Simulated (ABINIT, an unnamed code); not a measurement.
# A GW chain in ABINIT: MgH2O2 (C2), part 2 of 3

How does a plane-wave GW calculation on MgH2O2 (C2) run from the first input to the gap?

ABINIT 10.8.3; LDA and many-body steps on it, plane waves. Known limits of the many-body steps: not at the basis limit; coarse k mesh.

So far. Step 2 (Ground state): The gap is direct, at Γ.

## (3) Bands along the symmetry lines

Level of this step: DFT, LDA, plane waves, norm-conserving pseudopotentials (ABINIT).

The cheap functional maps the bands first; the places of the edges decide which points the dearer methods must see.

The input, run.abi:

```
acell 3*1.0 Angstrom
rprim 
  2.757685000000 -1.585117000000 -0.000000000000
  2.757685000000 1.585117000000 0.000000000000
  -0.421957000000 0.000000000000 4.872083000000
ntypat 3
znucl 12 1 8
natom 5
typat 1 2 2 3 3
xred 
  0.969525000000 0.030475000000 0.000000000000
  0.192992000000 0.412424000000 0.592471000000
  0.587576000000 0.807008000000 0.407529000000
  0.283862000000 0.341340000000 0.784642000000
  0.658660000000 0.716138000000 0.215358000000
pp_dirpath "pseudos"
pseudos "Mg.upf, H.upf, O.upf"
ecut 38
iscf -2
irdden 1
kptopt 0
nkpt 76
kpt 
  0.00000000 0.00000000 0.00000000
  -0.04165228 0.04165228 0.00000000
  -0.08330457 0.08330457 0.00000000
  -0.12495685 0.12495685 0.00000000
  -0.16660914 0.16660914 0.00000000
  -0.20826143 0.20826143 0.00000000
  -0.24991371 0.24991371 0.00000000
  -0.29156599 0.29156599 0.00000000
  -0.33321828 0.33321828 0.00000000
  -0.66678172 -0.33321828 0.00000000
  -0.64593400 -0.35406599 0.00000000
  -0.62508629 -0.37491371 0.00000000
  -0.60423857 -0.39576143 0.00000000
  -0.58339086 -0.41660914 0.00000000
  -0.56254315 -0.43745685 0.00000000
  -0.54169543 -0.45830457 0.00000000
  -0.52084771 -0.47915229 0.00000000
  -0.50000000 -0.50000000 0.00000000
  -0.43750000 -0.43750000 0.00000000
  -0.37500000 -0.37500000 0.00000000
  -0.31250000 -0.31250000 0.00000000
  -0.25000000 -0.25000000 0.00000000
  -0.18750000 -0.18750000 0.00000000
  -0.12500000 -0.12500000 0.00000000
  -0.06250000 -0.06250000 0.00000000
  0.00000000 0.00000000 0.00000000
  -0.06250000 -0.06250000 0.06250000
  -0.12500000 -0.12500000 0.12500000
  -0.18750000 -0.18750000 0.18750000
  -0.25000000 -0.25000000 0.25000000
  -0.31250000 -0.31250000 0.31250000
  -0.37500000 -0.37500000 0.37500000
  -0.43750000 -0.43750000 0.43750000
  -0.50000000 -0.50000000 0.50000000
  -0.52185999 -0.47814001 0.50000000
  -0.54371997 -0.45628003 0.50000000
  -0.56557996 -0.43442004 0.50000000
  -0.58743995 -0.41256006 0.50000000
  -0.60929993 -0.39070007 0.50000000
  -0.63115992 -0.36884008 0.50000000
  -0.65301990 -0.34698010 0.50000000
  -0.67487989 -0.32512011 0.50000000
  -0.32512011 0.32512011 0.50000000
  -0.28448010 0.28448010 0.50000000
  -0.24384008 0.24384008 0.50000000
  -0.20320007 0.20320007 0.50000000
  -0.16256006 0.16256006 0.50000000
  -0.12192004 0.12192004 0.50000000
  -0.08128003 0.08128003 0.50000000
  -0.04064001 0.04064001 0.50000000
  0.00000000 0.00000000 0.50000000
  0.00000000 0.00000000 0.43750000
  0.00000000 0.00000000 0.37500000
  0.00000000 0.00000000 0.31250000
  0.00000000 0.00000000 0.25000000
  0.00000000 0.00000000 0.18750000
  0.00000000 0.00000000 0.12500000
  0.00000000 0.00000000 0.06250000
  0.00000000 0.00000000 0.00000000
  -0.50000000 0.00000000 0.50000000
  -0.43750000 0.00000000 0.43750000
  -0.37500000 0.00000000 0.37500000
  -0.31250000 0.00000000 0.31250000
  -0.25000000 0.00000000 0.25000000
  -0.18750000 0.00000000 0.18750000
  -0.12500000 0.00000000 0.12500000
  -0.06250000 0.00000000 0.06250000
  0.00000000 0.00000000 0.00000000
  -0.06250000 0.00000000 0.00000000
  -0.12500000 0.00000000 0.00000000
  -0.18750000 0.00000000 0.00000000
  -0.25000000 0.00000000 0.00000000
  -0.31250000 0.00000000 0.00000000
  -0.37500000 0.00000000 0.00000000
  -0.43750000 0.00000000 0.00000000
  -0.50000000 0.00000000 0.00000000
istwfk *1
nband 19
nbdbuf 2
tolwfr 1e-08
nstep 40
prtwf 0
prtvol 0
indata_prefix "in"
outdata_prefix "out"
tmpdata_prefix "tmp"
```

Launch:

```
> OMP_NUM_THREADS=1 mpirun -n 4 abinit run.abi > log
```

Numbers of over 12 decimals in the logs are rounded to 6 here.

What it wrote:

```text
.Version 10.8.3 of ABINIT. v10.8.2 released Aug 2026.

 Symmetries : space group C2 (#  5); Bravais mC (1-face-center monocl.)
[... echo of the input left out ...]
== DATASET  1 ==================================================================
-   mpi_nproc: 4, omp_nthreads: 1 (-1 if OMP is not activated)

--- !DatasetInfo
iteration_state: {dtset: 1, }
dimensions: {natom: 5, nkpt: 76, mband: 19, nsppol: 1, nspinor: 1, nspden: 1, mpw: 3247, }
cutoff_energies: {ecut:  38.0, pawecutdg:  -1.0, }
electrons: {nelect:   2.40000000E+01, charge:   0.00000000E+00, occopt:   1.00000000E+00, tsmear:   1.00000000E-02, }

 Real(R)+Recip(G) space primitive vectors, cartesian coordinates (Bohr,Bohr^-1):
 R(1)=  5.2112694 -2.9954370  0.0000000  G(1)=  0.0959459 -0.1669206  0.0083096
 R(2)=  5.2112694  2.9954370  0.0000000  G(2)=  0.0959459  0.1669206  0.0083096
 R(3)= -0.7973832  0.0000000  9.2069025  G(3)=  0.0000000  0.0000000  0.1086142
 Unit cell volume ucvol=  2.8744003E+02 bohr^3
 Angles (23,13,12)=  9.42901162E+01  9.42901162E+01  5.97805679E+01 degrees

 getcut: wavevector=  0.0000  0.0000  0.0000  ngfft=  36  36  54
         ecut(hartree)=     38.000   => boxcut(ratio)=   2.10617

--- Pseudopotential description ------------------------------------------------
- Mg Generated using ONCVPSP code by D. R. Hamann
- 12.00000  10.00000  180309                  znucl, zion, pspdat
12 -1012 1 -1 1510                            pspcod,pspxc,lmax,lloc,mmax
     nproj     2     2     0
  pspatm : epsatm=    9.23542517
         --- l  ekb(1:nproj) -->
             0    2.239033   -0.828749
             1   -6.545315   -2.523783
 pspatm: atomic psp has been read  and splines computed

- H Generated using ONCVPSP code by D. R. Hamann
-  1.00000   1.00000  180309                  znucl, zion, pspdat
12 -1012 1 -1 1180                            pspcod,pspxc,lmax,lloc,mmax
     nproj     2     1     0
  pspatm : epsatm=    0.35439867
         --- l  ekb(1:nproj) -->
             0   -1.665338   -0.519510
             1   -0.275071
 pspatm: atomic psp has been read  and splines computed

- O Generated using ONCVPSP code by D. R. Hamann
-  8.00000   6.00000  201201                  znucl, zion, pspdat
12 -1012 2 -1 926                             pspcod,pspxc,lmax,lloc,mmax
     nproj     2     2     1
  pspatm : epsatm=    6.27558587
         --- l  ekb(1:nproj) -->
[...]
2   -1.033686
 pspatm: atomic psp has been read  and splines computed

--------------------------------------------------------------------------------

================================================================================
 prteigrs : about to open file out_EIG
 Non-SCF case, kpt    1 (  0.00000  0.00000  0.00000), residuals and eigenvalues=
  9.56E-10  6.37E-09  2.28E-09  9.89E-10  1.37E-09  3.41E-09  5.25E-09  7.23E-09
[...]
6.0633E-01
[...]
Non-SCF case, kpt   75 ( -0.43750  0.00000  0.00000), residuals and eigenvalues=
[...]
5.9815E-01
 Non-SCF case, kpt   76 ( -0.50000  0.00000  0.00000), residuals and eigenvalues=
[...]
-1.7902E-01 -1.5587E-01 -9.4530E-02 -6.5706E-02 -3.0796E-02  9.8219E-05
  3.1023E-01  3.4131E-01  3.8782E-01  4.6474E-01  4.8148E-01  5.4352E-01
  5.9647E-01

--- !ResultsGS
iteration_state: {dtset: 1, }
comment   : Summary of ground state results
lattice_vectors:
- [  5.2112694,  -2.9954370,  -0.0000000, ]
- [  5.2112694,   2.9954370,   0.0000000, ]
- [ -0.7973832,   0.0000000,   9.2069025, ]
lattice_lengths: [   6.01082,    6.01082,    9.24137, ]
lattice_angles: [ 94.290,  94.290,  59.781, ] # degrees, (23, 13, 12)
lattice_volume:   2.8744003E+02
convergence: {deltae:  0.000E+00, res2:  0.000E+00, residm:  9.942E-09, diffor:  0.000E+00, }
etotal    :  -9.36087301E+01
entropy   :   0.00000000E+00
fermie    :   1.02615148E-02
cartesian_stress_tensor: null
pressure_GPa: null
xred      :
- [  9.6953E-01,   3.0475E-02,   0.0000E+00, Mg]
- [  1.9299E-01,   4.1242E-01,   5.9247E-01,  H]
- [  5.8758E-01,   8.0701E-01,   4.0753E-01,  H]
- [  2.8386E-01,   3.4134E-01,   7.8464E-01,  O]
- [  6.5866E-01,   7.1614E-01,   2.1536E-01,  O]
cartesian_forces: null
force_length_stats: {min: null, max: null, mean: null, }

 Integrated electronic density in atomic spheres:
 ------------------------------------------------
 Atom  Sphere_radius  Integrated_density
[...]
================================================================================

 ----iterations are completed or convergence reached----

 Mean square residual over all n,k,spin=   42.191E-10; max=  99.422E-10
 reduced coordinates (array xred) for    5 atoms
[...]
cartesian coordinates (angstrom) at end:
    1      2.757685    -1.488504     0.000000
    2      1.419549     0.347825     2.886568
    3      3.673864     0.347825     1.985515
    4      1.393025     0.091109     3.822841
    5      3.700388     0.091109     1.049242
 length scales=  1.889726125908  1.889726125908  1.889726125908 bohr
              =  1.000000000000  1.000000000000  1.000000000000 angstroms
 prteigrs : about to open file out_EIG
 Eigenvalues (hartree) for nkpt=  76  k points:
 kpt#   1, nband= 19, wtk=  1.00000, kpt=  0.0000  0.0000  0.0000 (reduced coord)
[...]
kpt#   2, nband= 19, wtk=  1.00000, kpt= -0.0417  0.0417  0.0000 (reduced coord)
[...]
kpt#   3, nband= 19, wtk=  1.00000, kpt= -0.0833  0.0833  0.0000 (reduced coord)
[...]
kpt#  75, nband= 19, wtk=  1.00000, kpt= -0.4375  0.0000  0.0000 (reduced coord)
[...]
0.48576    0.54085    0.59815
 kpt#  76, nband= 19, wtk=  1.00000, kpt= -0.5000  0.0000  0.0000 (reduced coord)
  -2.60252   -1.40630   -1.40596   -1.40514   -0.60975   -0.60373   -0.17902   -0.15587
  -0.09453   -0.06571   -0.03080    0.00010    0.31023    0.34131    0.38782    0.46474
   0.48148    0.54352    0.59647

== END DATASET(S) ==============================================================
================================================================================

 -outvars: echo values of variables after computation  --------
            nband          19
             nkpt          76
          spgroup           5
 [... the other variables as echoed above ...]

 Calculation completed.
```

This step gave:

- gap: 3.968 eV
- k of the valence top: 0, 0, 0
- k of the conduction bottom: 0, 0, 0
- least direct gap: 3.968 eV

The gap is 3.968 eV, as in the run before at this level.

The electronic bands at the labelled points (eV, zero at the top of the highest filled band):

| point | band 9 | band 10 | band 11 | band 12 | band 13 | band 14 | band 15 | band 16 |
| --- | --- | --- | --- | --- | --- | --- | --- | --- |
| Γ | -0.54 | -0.51 | -0.04 | 0.00 | 3.97 | 8.43 | 11.63 | 14.63 |
| halfway | -1.91 | -1.63 | -0.88 | -0.30 | 6.31 | 10.27 | 11.45 | 12.18 |
| C | -2.63 | -1.84 | -1.76 | -1.00 | 9.10 | 9.16 | 9.92 | 12.45 |
| jump to C2 | -2.63 | -1.84 | -1.76 | -1.00 | 9.10 | 9.16 | 9.92 | 12.45 |
| halfway | -2.88 | -1.70 | -1.43 | -0.65 | 8.09 | 9.09 | 10.28 | 12.23 |
| Y2 | -2.99 | -1.78 | -1.06 | -0.25 | 7.54 | 8.94 | 10.00 | 12.33 |
| halfway | -1.91 | -1.16 | -0.79 | -0.12 | 5.75 | 9.80 | 11.55 | 11.94 |
| Γ | -0.54 | -0.51 | -0.04 | 0.00 | 3.97 | 8.43 | 11.63 | 14.63 |
| halfway | -1.62 | -1.29 | -0.71 | -0.21 | 6.09 | 9.96 | 10.97 | 12.18 |
| M2 | -2.36 | -1.96 | -0.90 | -0.49 | 8.20 | 8.65 | 11.48 | 12.27 |
| halfway | -2.37 | -1.87 | -1.13 | -0.78 | 8.55 | 8.98 | 11.25 | 12.25 |
| D | -2.28 | -1.62 | -1.24 | -1.15 | 8.98 | 9.08 | 10.15 | 12.19 |
| jump to D2 | -2.28 | -1.62 | -1.24 | -1.15 | 8.98 | 9.08 | 10.15 | 12.19 |
| halfway | -1.34 | -1.28 | -0.76 | -0.45 | 6.68 | 9.71 | 11.17 | 11.98 |
| A | -0.52 | -0.52 | -0.19 | -0.01 | 5.57 | 7.91 | 11.08 | 13.15 |
| halfway | -0.56 | -0.51 | -0.08 | -0.02 | 4.68 | 8.34 | 11.20 | 13.86 |
| Γ | -0.54 | -0.51 | -0.04 | 0.00 | 3.97 | 8.43 | 11.63 | 14.63 |
| jump to L2 | -1.98 | -1.67 | -0.94 | -0.45 | 7.81 | 8.25 | 11.43 | 11.95 |
| halfway | -1.62 | -1.08 | -0.75 | -0.22 | 5.97 | 9.99 | 11.09 | 12.70 |
| Γ | -0.54 | -0.51 | -0.04 | 0.00 | 3.97 | 8.43 | 11.63 | 14.63 |
| halfway | -1.77 | -1.30 | -0.84 | -0.14 | 5.87 | 9.98 | 11.56 | 12.12 |
| V2 | -2.85 | -2.07 | -1.12 | -0.28 | 8.16 | 9.01 | 10.27 | 12.37 |

The electronic bands as a text plot (rows in eV, shown from -8.0 to 10.0 only; labels by their first letter):

```
    9.6 |  +   ++    ++ +     ++++    + +++         +  +    +   +
    8.8 |++    ++++++    ++ ++    ++++++   ++      +    ++ +
    8.1 |     +   ++       +      +++   +    ++++++       +     +
    7.3 |    +      ++           +       +         +           +
    6.6 |   +         ++        +         ++        ++        +
    5.9 |  +            +      +            +++       +      +
    5.1 | +                   +                +       +    +
    4.4 |+               ++ ++                  ++      ++ +
    3.6 |                  +                      +       +
    2.9 |
    2.1 |
    1.4 |
    0.6 |
   -0.1 |*****     ****************       ***********************
   -0.9 |********** *********************************************
   -1.6 |  **************      ************        *****    ****
   -2.4 |    *****    **         ********                     ***
   -3.1 |**       ****   *****                   **     *****   *
   -3.9 |  ***     ******     ***               *     **     ***
   -4.6 |     *****              ***************    **          *
   -5.4 |    **  ******         ***************    ***         **
   -6.1 | ***          ***   ***               **     ***  ****
   -6.9 |*                ***                    **      **
   -7.6 |
         Γ     C|C  Y      Γ       M  D|D     A  Γ|L      Γ     V
```

## (4) Empty states on the mesh, 4×4×2 mesh, 54 bands

The sums over transitions need many empty states on a uniform mesh; this step solves for them.

The input, run.abi:

```
acell 3*1.0 Angstrom
rprim 
  2.757685000000 -1.585117000000 -0.000000000000
  2.757685000000 1.585117000000 0.000000000000
  -0.421957000000 0.000000000000 4.872083000000
ntypat 3
znucl 12 1 8
natom 5
typat 1 2 2 3 3
xred 
  0.969525000000 0.030475000000 0.000000000000
  0.192992000000 0.412424000000 0.592471000000
  0.587576000000 0.807008000000 0.407529000000
  0.283862000000 0.341340000000 0.784642000000
  0.658660000000 0.716138000000 0.215358000000
pp_dirpath "pseudos"
pseudos "Mg.upf, H.upf, O.upf"
ecut 38
ngkpt 4 4 2
nshiftk 1
shiftk 0 0 0
kptopt 1
chksymbreak 0
iscf -2
irdden 1
istwfk *1
nband 54
nbdbuf 4
tolwfr 1e-09
nstep 60
prtvol 0
indata_prefix "in"
outdata_prefix "out"
tmpdata_prefix "tmp"
```

What it wrote:

```text
.Version 10.8.3 of ABINIT. v10.8.2 released Aug 2026.

 Symmetries : space group C2 (#  5); Bravais mC (1-face-center monocl.)
[... echo of the input left out ...]
== DATASET  1 ==================================================================
-   mpi_nproc: 4, omp_nthreads: 1 (-1 if OMP is not activated)

--- !DatasetInfo
iteration_state: {dtset: 1, }
dimensions: {natom: 5, nkpt: 14, mband: 54, nsppol: 1, nspinor: 1, nspden: 1, mpw: 3246, }
cutoff_energies: {ecut:  38.0, pawecutdg:  -1.0, }
electrons: {nelect:   2.40000000E+01, charge:   0.00000000E+00, occopt:   1.00000000E+00, tsmear:   1.00000000E-02, }

 Real(R)+Recip(G) space primitive vectors, cartesian coordinates (Bohr,Bohr^-1):
 R(1)=  5.2112694 -2.9954370  0.0000000  G(1)=  0.0959459 -0.1669206  0.0083096
 R(2)=  5.2112694  2.9954370  0.0000000  G(2)=  0.0959459  0.1669206  0.0083096
 R(3)= -0.7973832  0.0000000  9.2069025  G(3)=  0.0000000  0.0000000  0.1086142
 Unit cell volume ucvol=  2.8744003E+02 bohr^3
 Angles (23,13,12)=  9.42901162E+01  9.42901162E+01  5.97805679E+01 degrees

 getcut: wavevector=  0.0000  0.0000  0.0000  ngfft=  36  36  54
         ecut(hartree)=     38.000   => boxcut(ratio)=   2.10617

--- Pseudopotential description ------------------------------------------------
- Mg Generated using ONCVPSP code by D. R. Hamann
- 12.00000  10.00000  180309                  znucl, zion, pspdat
12 -1012 1 -1 1510                            pspcod,pspxc,lmax,lloc,mmax
     nproj     2     2     0
  pspatm : epsatm=    9.23542517
         --- l  ekb(1:nproj) -->
             0    2.239033   -0.828749
             1   -6.545315   -2.523783
 pspatm: atomic psp has been read  and splines computed

- H Generated using ONCVPSP code by D. R. Hamann
-  1.00000   1.00000  180309                  znucl, zion, pspdat
12 -1012 1 -1 1180                            pspcod,pspxc,lmax,lloc,mmax
     nproj     2     1     0
  pspatm : epsatm=    0.35439867
         --- l  ekb(1:nproj) -->
             0   -1.665338   -0.519510
             1   -0.275071
 pspatm: atomic psp has been read  and splines computed

- O Generated using ONCVPSP code by D. R. Hamann
-  8.00000   6.00000  201201                  znucl, zion, pspdat
12 -1012 2 -1 926                             pspcod,pspxc,lmax,lloc,mmax
     nproj     2     2     1
  pspatm : epsatm=    6.27558587
         --- l  ekb(1:nproj) -->
[...]
2   -1.033686
 pspatm: atomic psp has been read  and splines computed

--------------------------------------------------------------------------------

================================================================================
 prteigrs : about to open file out_EIG
 Non-SCF case, kpt    1 (  0.00000  0.00000  0.00000), residuals and eigenvalues=
  2.65E-10  3.62E-10  2.65E-10  4.85E-11  5.64E-10  4.64E-10  7.20E-10  3.41E-10
  4.68E-10  4.36E-10  2.58E-10  5.59E-10  1.99E-10  2.06E-10  3.19E-10  4.23E-11
  2.65E-10  1.63E-10  5.68E-11  1.10E-10  8.28E-11  1.11E-10  2.00E-10  1.38E-10
[...]
7.80E-10  6.54E-10  5.40E-10  3.22E-09  5.74E-07  2.34E-05
 -2.6026E+00 -1.4062E+00 -1.4050E+00 -1.4048E+00 -6.4061E-01 -5.9938E-01
 -2.3301E-01 -1.0892E-01 -9.4489E-03 -8.4307E-03  8.9706E-03  1.0261E-02
[...]
1.9101E+00  1.9267E+00  1.9339E+00  1.9616E+00  2.0244E+00  2.0645E+00
 prteigrs : prtvol=0 or 1, do not print more k-points.

--- !ResultsGS
iteration_state: {dtset: 1, }
comment   : Summary of ground state results
lattice_vectors:
- [  5.2112694,  -2.9954370,  -0.0000000, ]
- [  5.2112694,   2.9954370,   0.0000000, ]
- [ -0.7973832,   0.0000000,   9.2069025, ]
lattice_lengths: [   6.01082,    6.01082,    9.24137, ]
lattice_angles: [ 94.290,  94.290,  59.781, ] # degrees, (23, 13, 12)
lattice_volume:   2.8744003E+02
convergence: {deltae:  0.000E+00, res2:  0.000E+00, residm:  9.951E-10, diffor:  0.000E+00, }
etotal    :  -9.36087301E+01
entropy   :   0.00000000E+00
fermie    :   1.02615148E-02
cartesian_stress_tensor: null
pressure_GPa: null
xred      :
- [  9.6953E-01,   3.0475E-02,   0.0000E+00, Mg]
- [  1.9299E-01,   4.1242E-01,   5.9247E-01,  H]
- [  5.8758E-01,   8.0701E-01,   4.0753E-01,  H]
- [  2.8386E-01,   3.4134E-01,   7.8464E-01,  O]
- [  6.5866E-01,   7.1614E-01,   2.1536E-01,  O]
cartesian_forces: null
force_length_stats: {min: null, max: null, mean: null, }

 Integrated electronic density in atomic spheres:
 ------------------------------------------------
 Atom  Sphere_radius  Integrated_density
[...]
================================================================================

 ----iterations are completed or convergence reached----

 Mean square residual over all n,k,spin=   39.739E-11; max=  99.515E-11
 reduced coordinates (array xred) for    5 atoms
[...]
0.283862000000      0.341340000000      0.784642000000
       0.658660000000      0.716138000000      0.215358000000

 cartesian coordinates (angstrom) at end:
    1      2.757685    -1.488504     0.000000
    2      1.419549     0.347825     2.886568
    3      3.673864     0.347825     1.985515
    4      1.393025     0.091109     3.822841
    5      3.700388     0.091109     1.049242
 length scales=  1.889726125908  1.889726125908  1.889726125908 bohr
              =  1.000000000000  1.000000000000  1.000000000000 angstroms
 prteigrs : about to open file out_EIG
 Eigenvalues (hartree) for nkpt=  14  k points:
 kpt#   1, nband= 54, wtk=  0.03125, kpt=  0.0000  0.0000  0.0000 (reduced coord)
[...]
1.19519    1.32762    1.32861    1.33941    1.37439    1.43414    1.44462    1.54537
   1.55757    1.60532    1.63490    1.73204    1.76793    1.79267    1.81493    1.84489
   1.91012    1.92670    1.93390    1.96159    2.02436    2.06446
 prteigrs : prtvol=0 or 1, do not print more k-points.

== END DATASET(S) ==============================================================
================================================================================

 -outvars: echo values of variables after computation  --------
            nband          54
             nkpt          14
          spgroup           5
 [... the other variables as echoed above ...]

 Calculation completed.
```

This step gave:

- gap: 3.968 eV
- k of the valence top: 0, 0, 0
- k of the conduction bottom: 0, 0, 0
- least direct gap: 3.968 eV
- k points computed: 14
- lowest point of the top converged band, above the valence top: 47.96 eV

On this mesh the gap is 3.968 eV.

(Continued in part 3 of 3.)

[Paths, hosts, dates, memory and timing lines, banners, echoed tables and standing remarks are left out of the program output.]

[Logs are printed without paths, hosts, clocks, repeated set-up lines and the standing remarks that a program may print on its own settings, such as how far it seeks lower states.]

[Runs of the session that timed out or met a known fault of the program may be left out.]

[Hosts, paths, dates, database ids (printed as entryN), source tags and the programs' standing remarks are cut or masked in the printed files.]

[G0W0 gaps are taken among the corrected bands and points alone; a level outside them can change the order at an edge.]

[Where the unnamed code stands beside ABINIT at settings called matched, ABINIT's density can come from a denser mesh and the files from another edition; pairs whose starting gaps differed by over 0.03 eV were left out, so agreement reads better than it is.]
